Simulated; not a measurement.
# Calculated records

```
! title: Li (Im-3m, 1 atom in the cell): from the cell to its phonons
! method: DFT PBE, scalar-relativistic, plane waves, PAW
! program: unnamed code
! settings of one run: cutoff 420 eV, 16×16×16 k-mesh, 4×4×4 q-mesh, Methfessel-Paxton occupations, smearing width 0.15 eV
! cost: 2 runs, 26 s in all on 4 threads of Arm Neoverse V2, shared host (the runs of this entry)
! notes: The program’s warnings: vibrations at or below zero. With no gap, or one that is small against the smearing, the frequencies hang on the k mesh and the smearing, most of all near Kohn anomalies. These are harmonic frequencies at zero temperature: anharmonic shifts, linewidths and thermal expansion are left out.
! space group (within 0.01 Å): Im-3m
! volume per atom: 20.3 Å³
! electronic character: no gap on this mesh
! lowest mode on the q mesh (acoustic modes at Γ apart): 33.0 cm⁻¹
! highest frequency on the path or at a solved wavevector: 331 cm⁻¹
! imaginary modes on the 4×4×4 q mesh: none
CELL_PARAMETERS angstrom
-1.71752 1.71752 1.71752
1.71752 -1.71752 1.71752
1.71752 1.71752 -1.71752
ATOMIC_POSITIONS crystal
Li 0.00000 0.00000 0.00000
```

[Logs are printed without paths, hosts, clocks, repeated set-up lines and the standing remarks that a program may print on its own settings, such as how far it seeks lower states.]

[Hosts, paths, dates, database ids (printed as entryN), source tags and the programs' standing remarks are cut or masked in the printed files.]
